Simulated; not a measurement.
# Preparing GaN (F-43m) as a host crystal, part 2 of 2

Before any defect goes in: GaN (F-43m) at rest, and how it screens a charge.

Plane-wave PAW DFT, r2SCAN; relaxation of the host's cell and atoms; PAW set soft_1 (the session's first sound run).

So far, mean electronic dielectric tensor: step 3 (dielectric tensors of the host) 6.00.

## 5. Defect free supercell at the zone centre

Level of this step: plane-wave PAW DFT, r2SCAN; single point of the defect-free host, a test of the k-point sampling; PAW set soft_1.

The supercell is run at the zone centre, to see how far that sampling misses the dense mesh.

System of this step: GaN (F-43m). The cell holds 54 atoms: 27 Ga and 27 N. Cell: a = 9.542 Å, b = 9.542 Å, c = 9.542 Å, α = 60.0°, β = 60.0°, γ = 60.0°.

pristine.sampling_gamma/input.yaml

```yaml
crystal:
  lattice:
    - [0.0, 6.7472908487, 6.7472908487]
    - [6.7472908487, 0.0, 6.7472908487]
    - [6.7472908487, 6.7472908487, 0.0]
  atoms:
    - { symbol: Ga, position: [0.0, 0.0, 0.0] }
    - { symbol: "N", position: [0.0833333333, 0.0833333333, 0.0833333333] }
    - { symbol: Ga, position: [0.0, 0.0, 0.3333333333] }
    - { symbol: "N", position: [0.0833333333, 0.0833333333, 0.4166666667] }
    - { symbol: Ga, position: [0.0, 0.0, 0.6666666667] }
    - { symbol: "N", position: [0.0833333333, 0.0833333333, 0.75] }
    - { symbol: Ga, position: [0.0, 0.3333333333, 0.0] }
    - { symbol: "N", position: [0.0833333333, 0.4166666667, 0.0833333333] }
    - { symbol: Ga, position: [0.0, 0.3333333333, 0.3333333333] }
    - { symbol: "N", position: [0.0833333333, 0.4166666667, 0.4166666667] }
    - { symbol: Ga, position: [0.0, 0.3333333333, 0.6666666667] }
    - { symbol: "N", position: [0.0833333333, 0.4166666667, 0.75] }
    - { symbol: Ga, position: [0.0, 0.6666666667, 0.0] }
    - { symbol: "N", position: [0.0833333333, 0.75, 0.0833333333] }
    - { symbol: Ga, position: [0.0, 0.6666666667, 0.3333333333] }
    - { symbol: "N", position: [0.0833333333, 0.75, 0.4166666667] }
    - { symbol: Ga, position: [0.0, 0.6666666667, 0.6666666667] }
    - { symbol: "N", position: [0.0833333333, 0.75, 0.75] }
    - { symbol: Ga, position: [0.3333333333, 0.0, 0.0] }
    - { symbol: "N", position: [0.4166666667, 0.0833333333, 0.0833333333] }
    - { symbol: Ga, position: [0.3333333333, 0.0, 0.3333333333] }
    - { symbol: "N", position: [0.4166666667, 0.0833333333, 0.4166666667] }
    - { symbol: Ga, position: [0.3333333333, 0.0, 0.6666666667] }
    - { symbol: "N", position: [0.4166666667, 0.0833333333, 0.75] }
    - { symbol: Ga, position: [0.3333333333, 0.3333333333, 0.0] }
    - { symbol: "N", position: [0.4166666667, 0.4166666667, 0.0833333333] }
    - { symbol: Ga, position: [0.3333333333, 0.3333333333, 0.3333333333] }
    - { symbol: "N", position: [0.4166666667, 0.4166666667, 0.4166666667] }
    - { symbol: Ga, position: [0.3333333333, 0.3333333333, 0.6666666667] }
    - { symbol: "N", position: [0.4166666667, 0.4166666667, 0.75] }
    - { symbol: Ga, position: [0.3333333333, 0.6666666667, 0.0] }
    - { symbol: "N", position: [0.4166666667, 0.75, 0.0833333333] }
    - { symbol: Ga, position: [0.3333333333, 0.6666666667, 0.3333333333] }
    - { symbol: "N", position: [0.4166666667, 0.75, 0.4166666667] }
    - { symbol: Ga, position: [0.3333333333, 0.6666666667, 0.6666666667] }
    - { symbol: "N", position: [0.4166666667, 0.75, 0.75] }
    - { symbol: Ga, position: [0.6666666667, 0.0, 0.0] }
    - { symbol: "N", position: [0.75, 0.0833333333, 0.0833333333] }
    - { symbol: Ga, position: [0.6666666667, 0.0, 0.3333333333] }
    - { symbol: "N", position: [0.75, 0.0833333333, 0.4166666667] }
    - { symbol: Ga, position: [0.6666666667, 0.0, 0.6666666667] }
    - { symbol: "N", position: [0.75, 0.0833333333, 0.75] }
    - { symbol: Ga, position: [0.6666666667, 0.3333333333, 0.0] }
    - { symbol: "N", position: [0.75, 0.4166666667, 0.0833333333] }
    - { symbol: Ga, position: [0.6666666667, 0.3333333333, 0.3333333333] }
    - { symbol: "N", position: [0.75, 0.4166666667, 0.4166666667] }
    - { symbol: Ga, position: [0.6666666667, 0.3333333333, 0.6666666667] }
    - { symbol: "N", position: [0.75, 0.4166666667, 0.75] }
    - { symbol: Ga, position: [0.6666666667, 0.6666666667, 0.0] }
    - { symbol: "N", position: [0.75, 0.75, 0.0833333333] }
    - { symbol: Ga, position: [0.6666666667, 0.6666666667, 0.3333333333] }
    - { symbol: "N", position: [0.75, 0.75, 0.4166666667] }
    - { symbol: Ga, position: [0.6666666667, 0.6666666667, 0.6666666667] }
    - { symbol: "N", position: [0.75, 0.75, 0.75] }
basis:
  ecutwfc: 500
  xc_grid: 2
hamiltonian:
  xc: r2scan
  pseudopotentials: { kind: paw, paw: { folder: soft_1 } }
kpoints:
  mp_grid: { grid: [1, 1, 1] }
scf:
  occupations: { method: fermi_dirac, width: 0.01 }
  max_iter: 100
  lower_state_search: "off"
checkpoint:
  write: "../pristine.sampling_gamma.run"
  compress: false
  write_wavefunctions: false
  write_every: 100000
```

Command:

```sh
$ dft run input.yaml --threads 32 --pin off --max-ram 84787MiB --backend cuda --events-out ev --progress --plain --runs-dir out --max-vram 78GiB
```

Numbers of over 12 decimals in the logs are rounded to 6 here.

Log:

```text
[...]
GPU FFT provider: cuFFT
GPU libraries: cuBLAS 13.8.1, cuFFT 12.4.0, cuSOLVER 12.3.2
[...]
Crystal: 54 atoms, lattice volume = 614.353 Å³
Basis set: ecut = 500 eV, 15593 PW (Γ), exchange–correlation on 144×144×144 points (8 copies of the dense FFT grid, shifted against one another)
Bands: 297, of which v1, the nominal top of the filled ones, is band 243 counted from 1 (242 counted from 0)
Symmetry: 648 space group operations
[...]
k-points: 1
[...]
GPU buffer pool allocated for 373248 grid points (all kernels)
[...]
SCF iter   1: F=-112727.109717 eV  HF=-112769.737720 eV  |Δ(HF+E_count)|=         —  Δρ=1.21e-1  dr2=7.51e1  dr2_τ=8.78e0  Hψ=867
[...]
SCF iter   3: F=-112754.321215 eV  HF=-112754.503874 eV  |Δ(HF+E_count)|=    1.15e0  Δρ=1.87e-2  dr2=1.61e0  dr2_τ=1.01e-1  Hψ=342
automatic band count: iteration 3 solves 281 bands in place of 297: the levels show a gap, and the empty bands left out lie too high to hold charge; the band table lists the bands solved (type scf.n_extra_bands for more)
SCF iter   4: F=-112754.480083 eV  HF=-112754.457390 eV  |Δ(HF+E_count)|=   4.65e-2  Δρ=3.60e-3  dr2=4.91e-2  dr2_τ=2.58e-3  Hψ=342
[...]
SCF iter   9: F=-112754.489043 eV  HF=-112754.489043 eV  |Δ(HF+E_count)|=   1.21e-6  Δρ=3.75e-6  dr2=5.16e-8  dr2_τ=1.25e-9  Hψ=775
SCF 1 converged in 9 iterations: F = -112754.489043 eV  dr2 = 5.16e-8
[...]
SCF converged after 9 iterations
Free energy (F): -112754.489043 eV
[...]
Internal energy: -112754.489043 eV  (E = F + TS)
E sigma→0 (E₀):  -112754.489043 eV
Fermi energy:    10.656260 eV
[...]
```

Elapsed: 1.1 s, on 1 × NVIDIA GB200 with 32 threads of Arm Neoverse V2, shared host; peak memory 1.2 GiB.

## 6. Defect free supercell at the quarter point

The supercell is run at one point off the zone centre, to see how far that sampling misses the dense mesh.

pristine.sampling_quarter/input.yaml, as its differences from pristine.sampling_gamma/input.yaml of step 5:

```diff
@@ -67,3 +67,3 @@
 kpoints:
-  mp_grid: { grid: [1, 1, 1] }
+  mp_grid: { grid: [1, 1, 1], shift: [0.25, 0.25, 0.25] }
 scf:
@@ -73,3 +73,3 @@
 checkpoint:
-  write: "../pristine.sampling_gamma.run"
+  write: "../pristine.sampling_quarter.run"
   compress: false
```

Log:

```text
[...]
GPU FFT provider: cuFFT
GPU libraries: cuBLAS 13.8.1, cuFFT 12.4.0, cuSOLVER 12.3.2
[...]
Crystal: 54 atoms, lattice volume = 614.353 Å³
Basis set: ecut = 500 eV, 15593 PW (Γ), exchange–correlation on 144×144×144 points (8 copies of the dense FFT grid, shifted against one another)
Bands: 297, of which v1, the nominal top of the filled ones, is band 243 counted from 1 (242 counted from 0)
Symmetry: 162 space group operations
k-points: 1
[...]
GPU buffer pool allocated for 373248 grid points (all kernels)
[...]
SCF iter   1: F=-112733.044734 eV  HF=-112772.471901 eV  |Δ(HF+E_count)|=         —  Δρ=1.18e-1  dr2=7.03e1  dr2_τ=8.19e0  Hψ=936
[...]
SCF iter   9: F=-112758.556231 eV  HF=-112758.556231 eV  |Δ(HF+E_count)|=   1.26e-6  Δρ=4.00e-6  dr2=6.50e-8  dr2_τ=1.48e-9  Hψ=814
SCF 1 converged in 9 iterations: F = -112758.556231 eV  dr2 = 6.50e-8
[...]
SCF converged after 9 iterations
Free energy (F): -112758.556231 eV
[...]
Internal energy: -112758.556231 eV  (E = F + TS)
E sigma→0 (E₀):  -112758.556231 eV
Fermi energy:    10.877720 eV
[...]
```

Elapsed: 1.9 s, on 1 × NVIDIA GB200 with 32 threads; peak memory 1.4 GiB.

## 7. Outcome

| Item | Value |
| --- | --- |
| primitive cell vectors, lengths | 3.181, 3.181, 3.181 Å |
| electronic dielectric constant | 6.00 |
| static dielectric constant | 10.56 |
| gap on the k-mesh of the response run (PBEsol) | 1.70 eV |
| energy an atom at the zone centre alone less that on the dense mesh | 0.142 eV |
| energy an atom at one point at (¼, ¼, ¼) less that on the dense mesh | 0.067 eV |

The k-mesh can miss the band edges, so this gap is an upper bound at this level. All at zero temperature.

[Logs are printed without paths, hosts, clocks, repeated set-up lines and the standing remarks that a program may print on its own settings, such as how far it seeks lower states.]

[Hosts, paths, dates, database ids (printed as entryN), source tags and the programs' standing remarks are cut or masked in the printed files.]

[Runs of the host that timed out are not shown.]

[For some hosts the program warned that the k-mesh of the response run may be too coarse for force constants and the static dielectric constant; such warnings are not always shown.]

[The program warned that the k-mesh of a response run behind this text may be too coarse: force constants, and the static dielectric constant and all else formed from them, are not shown converged.]
